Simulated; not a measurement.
# EuCoGe3: parallel and opposed starts, part 2 of 2

Does EuCoGe3 prefer parallel or opposed moments?

Plane-wave spin-polarised DFT; first run at PBE with U = 6 eV on Eu f; each input names its own settings.

So far, largest site moment (μB): step 2 (order 1, typed as ferro ++) 6.85; step 3 (order 2, typed as antiferro q=(0,0,1/2) +−−+) 6.86; step 4 (start 3: antiferro q=(1/2,1/2,1/2) +−−+) 6.86; step 5 (order 4, typed as antiferro q=(1/2,1/2,1/2) +−+−) 6.86.

## 6. Start 5: antiferro q=(0,1/2,0) +−−+

Level of this step: PBE with U = 6 eV on Eu f; plane-wave spin-polarised DFT, collinear, PAW, self-consistent single point; PAW set soft_1.

This order needs a doubled cell of 10 atoms.

This run holds the same structure in another cell (a 11.575 → 5.787 Å, b 9.859 → 11.575 Å, c 4.289 → 5.787 Å, α 90.0 → 136.5°, β 68.3 → 136.5°, γ 31.6 → 63.2°).

File input.yaml:

```yaml
crystal:
  lattice:
    - [-2.1443181821, 2.1443181821, 4.9292683347]
    - [4.2886363642, -4.2886363642, 9.8585366694]
    - [2.1443181821, 2.1443181821, -4.9292683347]
  atoms:
    - { symbol: Eu, position: [0.99712673, 0.498563365, 0.0], spin: 7.0 }
    - { symbol: Eu, position: [0.99712673, 0.998563365, 0.0], spin: -7.0 }
    - { symbol: Co, position: [0.65732027, 0.328660135, 0.0], spin: -2.0 }
    - { symbol: Co, position: [0.65732027, 0.828660135, 0.0], spin: 2.0 }
    - { symbol: Ge, position: [0.42741127, 0.213705635, 0.0] }
    - { symbol: Ge, position: [0.42741127, 0.713705635, 0.0] }
    - { symbol: Ge, position: [0.75062285, 0.125311425, 0.5] }
    - { symbol: Ge, position: [0.75062285, 0.625311425, 0.5] }
    - { symbol: Ge, position: [0.25062285, 0.375311425, 0.5] }
    - { symbol: Ge, position: [0.25062285, 0.875311425, 0.5] }
magnetization:
  spin_polarized: true
kpoints:
  mp_grid: { grid: [10, 5, 10] }
hamiltonian:
  xc: pbe
  hubbard: { sites: [{ species: Eu, l: f, u_eff: 6.0 }] }
  pseudopotentials: { kind: paw, paw: { folder: soft_1 } }
scf:
  occupations: { method: fermi_dirac, width: 0.05 }
  lower_state_search: "off"
checkpoint:
  write: ground.run
  compress: false
  write_wavefunctions: false
  write_every: 100000
```

The run is started by

```
dft run input.yaml --threads 4 --pin off --max-ram 8192MiB --backend cpu --events-out ev --progress --plain --runs-dir out
```

Numbers of over 12 decimals in the logs are rounded to 6 here.

The log of the run:

```text
[...]
Crystal: 10 atoms, lattice volume = 181.322 Å³
Basis set: ecut = 420 eV, 3533 PW (Γ)
Bands: 102, of which v1, the nominal top of the filled ones, is band 76 counted from 1 (75 counted from 0)
Symmetry: 2 space group operations
[...]
k-points: 141 of 500 (time reversal used)
[...]
Starting moments: Σ|m| = 18 μB on 4 of 10 sites
[...]
Free energy (F): -53560.049139 eV
[...]
Internal energy: -53560.017969 eV  (E = F + TS)
E sigma→0 (E₀):  -53560.033554 eV
Entropy (-TS):   -0.031171 eV (-3.117 meV/atom)
Fermi energy:    13.167375 eV
[...]
Occupation matrices written to <dir>
[key lines of the parts left out:]
SCF converged after 20 iterations
Magnetization: 0.0000 μB (76.0000 up, 76.0000 down)
```

Elapsed: 2.3 min, on 4 threads of Arm Neoverse V2, shared host; peak memory 3.7 GiB.

The run ends antiferromagnetic, with moments up to 6.86 μB; some typed moments fell under 0.15 μB, 0.750 meV an atom below the first run in free energy.

## 7. Run 6 (antiferro q=(0,0,1/2) +−+−)

The cell is doubled to 10 atoms to hold this order.

input.yaml, the sections that differ from step 6:

```yaml
crystal:
  lattice:
    - [-2.1443181821, 2.1443181821, 4.9292683347]
    - [2.1443181821, -2.1443181821, 4.9292683347]
    - [4.2886363642, 4.2886363642, -9.8585366694]
  atoms:
    - { symbol: Eu, position: [0.99712673, 0.99712673, 0.0], spin: 7.0 }
    - { symbol: Eu, position: [0.99712673, 0.99712673, 0.5], spin: -7.0 }
    - { symbol: Co, position: [0.65732027, 0.65732027, 0.0], spin: 2.0 }
    - { symbol: Co, position: [0.65732027, 0.65732027, 0.5], spin: -2.0 }
    - { symbol: Ge, position: [0.42741127, 0.42741127, 0.0] }
    - { symbol: Ge, position: [0.42741127, 0.42741127, 0.5] }
    - { symbol: Ge, position: [0.75062285, 0.25062285, 0.25] }
    - { symbol: Ge, position: [0.75062285, 0.25062285, 0.75] }
    - { symbol: Ge, position: [0.25062285, 0.75062285, 0.25] }
    - { symbol: Ge, position: [0.25062285, 0.75062285, 0.75] }
kpoints:
  mp_grid: { grid: [10, 10, 5] }
# magnetization, hamiltonian, scf, checkpoint: as in step 6
```

The log of the run:

```text
[...]
Crystal: 10 atoms, lattice volume = 181.322 Å³
Basis set: ecut = 420 eV, 3527 PW (Γ)
Bands: 102, of which v1, the nominal top of the filled ones, is band 76 counted from 1 (75 counted from 0)
Symmetry: 4 space group operations
[...]
k-points: 93 of 500 (time reversal used)
[...]
Starting moments: Σ|m| = 18 μB on 4 of 10 sites
[...]
Free energy (F): -53560.044254 eV
[...]
Internal energy: -53560.012971 eV  (E = F + TS)
E sigma→0 (E₀):  -53560.028613 eV
Entropy (-TS):   -0.031283 eV (-3.128 meV/atom)
Fermi energy:    13.166599 eV
[...]
Occupation matrices written to <dir>
[key lines of the parts left out:]
SCF converged after 20 iterations
Magnetization: 0.0000 μB (76.0000 up, 76.0000 down)
```

Elapsed: 84 s, on 4 threads; peak memory 2.7 GiB.

The run ends antiferromagnetic, with moments up to 6.86 μB; some typed moments fell under 0.15 μB, 0.262 meV an atom below the first run in free energy.

## 8. Ranking

Lowest of the starts tried; no proof of the ground state; magnetic atoms are those with over 0.25 μB in the lowest state with moments; «order kept» is no where a typed moment turned over or fell under 0.15 μB. Ranking, by row:

| typed order | final state | order kept | energy over the lowest (meV an atom) | energy (meV a magnetic atom) | largest moment (μB) | net moment (μB a cell) | atoms |
| --- | --- | --- | --- | --- | --- | --- | --- |
| antiferro q=(0,1/2,0) +--+ | antiferromagnetic | no | 0 | 0 | 6.86 | 0 | 10 |
| antiferro q=(1/2,1/2,1/2) +--+ | antiferromagnetic | no | 0.387 | 1.934 | 6.856 | 0 | 10 |
| antiferro q=(1/2,1/2,1/2) +-+- | antiferromagnetic | no | 0.387 | 1.934 | 6.856 | 0 | 10 |
| antiferro q=(0,0,1/2) +--+ | antiferromagnetic | no | 0.489 | 2.443 | 6.859 | 0 | 10 |
| antiferro q=(0,0,1/2) +-+- | antiferromagnetic | no | 0.489 | 2.443 | 6.859 | 0 | 10 |
| ferro ++ | ferromagnetic | no | 0.75 | 3.751 | 6.853 | 6.939 | 5 |

## 9. Outcome

```
lowest state found                : antiferromagnetic (typed antiferro q=(0,1/2,0) +−−+)
largest site moment in that state : 6.86 μB
net moment a cell in that state   : 0 μB
next state                        : antiferromagnetic, 1.93 meV a magnetic atom higher
```

**Reading.** Of the runs that finished, the antiferromagnetic state from the start «antiferro q=(0,1/2,0) +−−+» lies lowest, with moments up to 6.86 μB, 1.9 meV a magnetic atom below the next, another antiferromagnetic state. The two lowest states lie so close that the mesh, the functional or spin–orbit coupling could swap them.

Caveats: Only free energies at a smearing of 0.05 eV are compared; with states at the Fermi level the differences shift at zero width. Only the starts of this study were tried, which is no proof of the ground state: further patterns and wavevectors are not in the ranking. The cell is a computed entry of a database, at its computed volume; whether it is the phase that this substance takes at low temperature was not checked, so the results belong to this structure alone. The program's own search for lower states was off in the run that this rests on. The 4f shell is half filled, so it carries no orbital moment to first order.

[Logs and program files are shortened in this print: banners, set-up blocks, solver, clock and traceback lines can be left out without a mark of their own.]

[Logs are printed without paths, hosts, clocks, repeated set-up lines and the standing remarks that a program may print on its own settings, such as how far it seeks lower states.]

[Hosts, paths, dates, database ids (printed as entryN), source tags and the programs' standing remarks are cut or masked in the printed files.]

[Where a cell is said to come from a database of computed structures, the database is the Materials Project.]
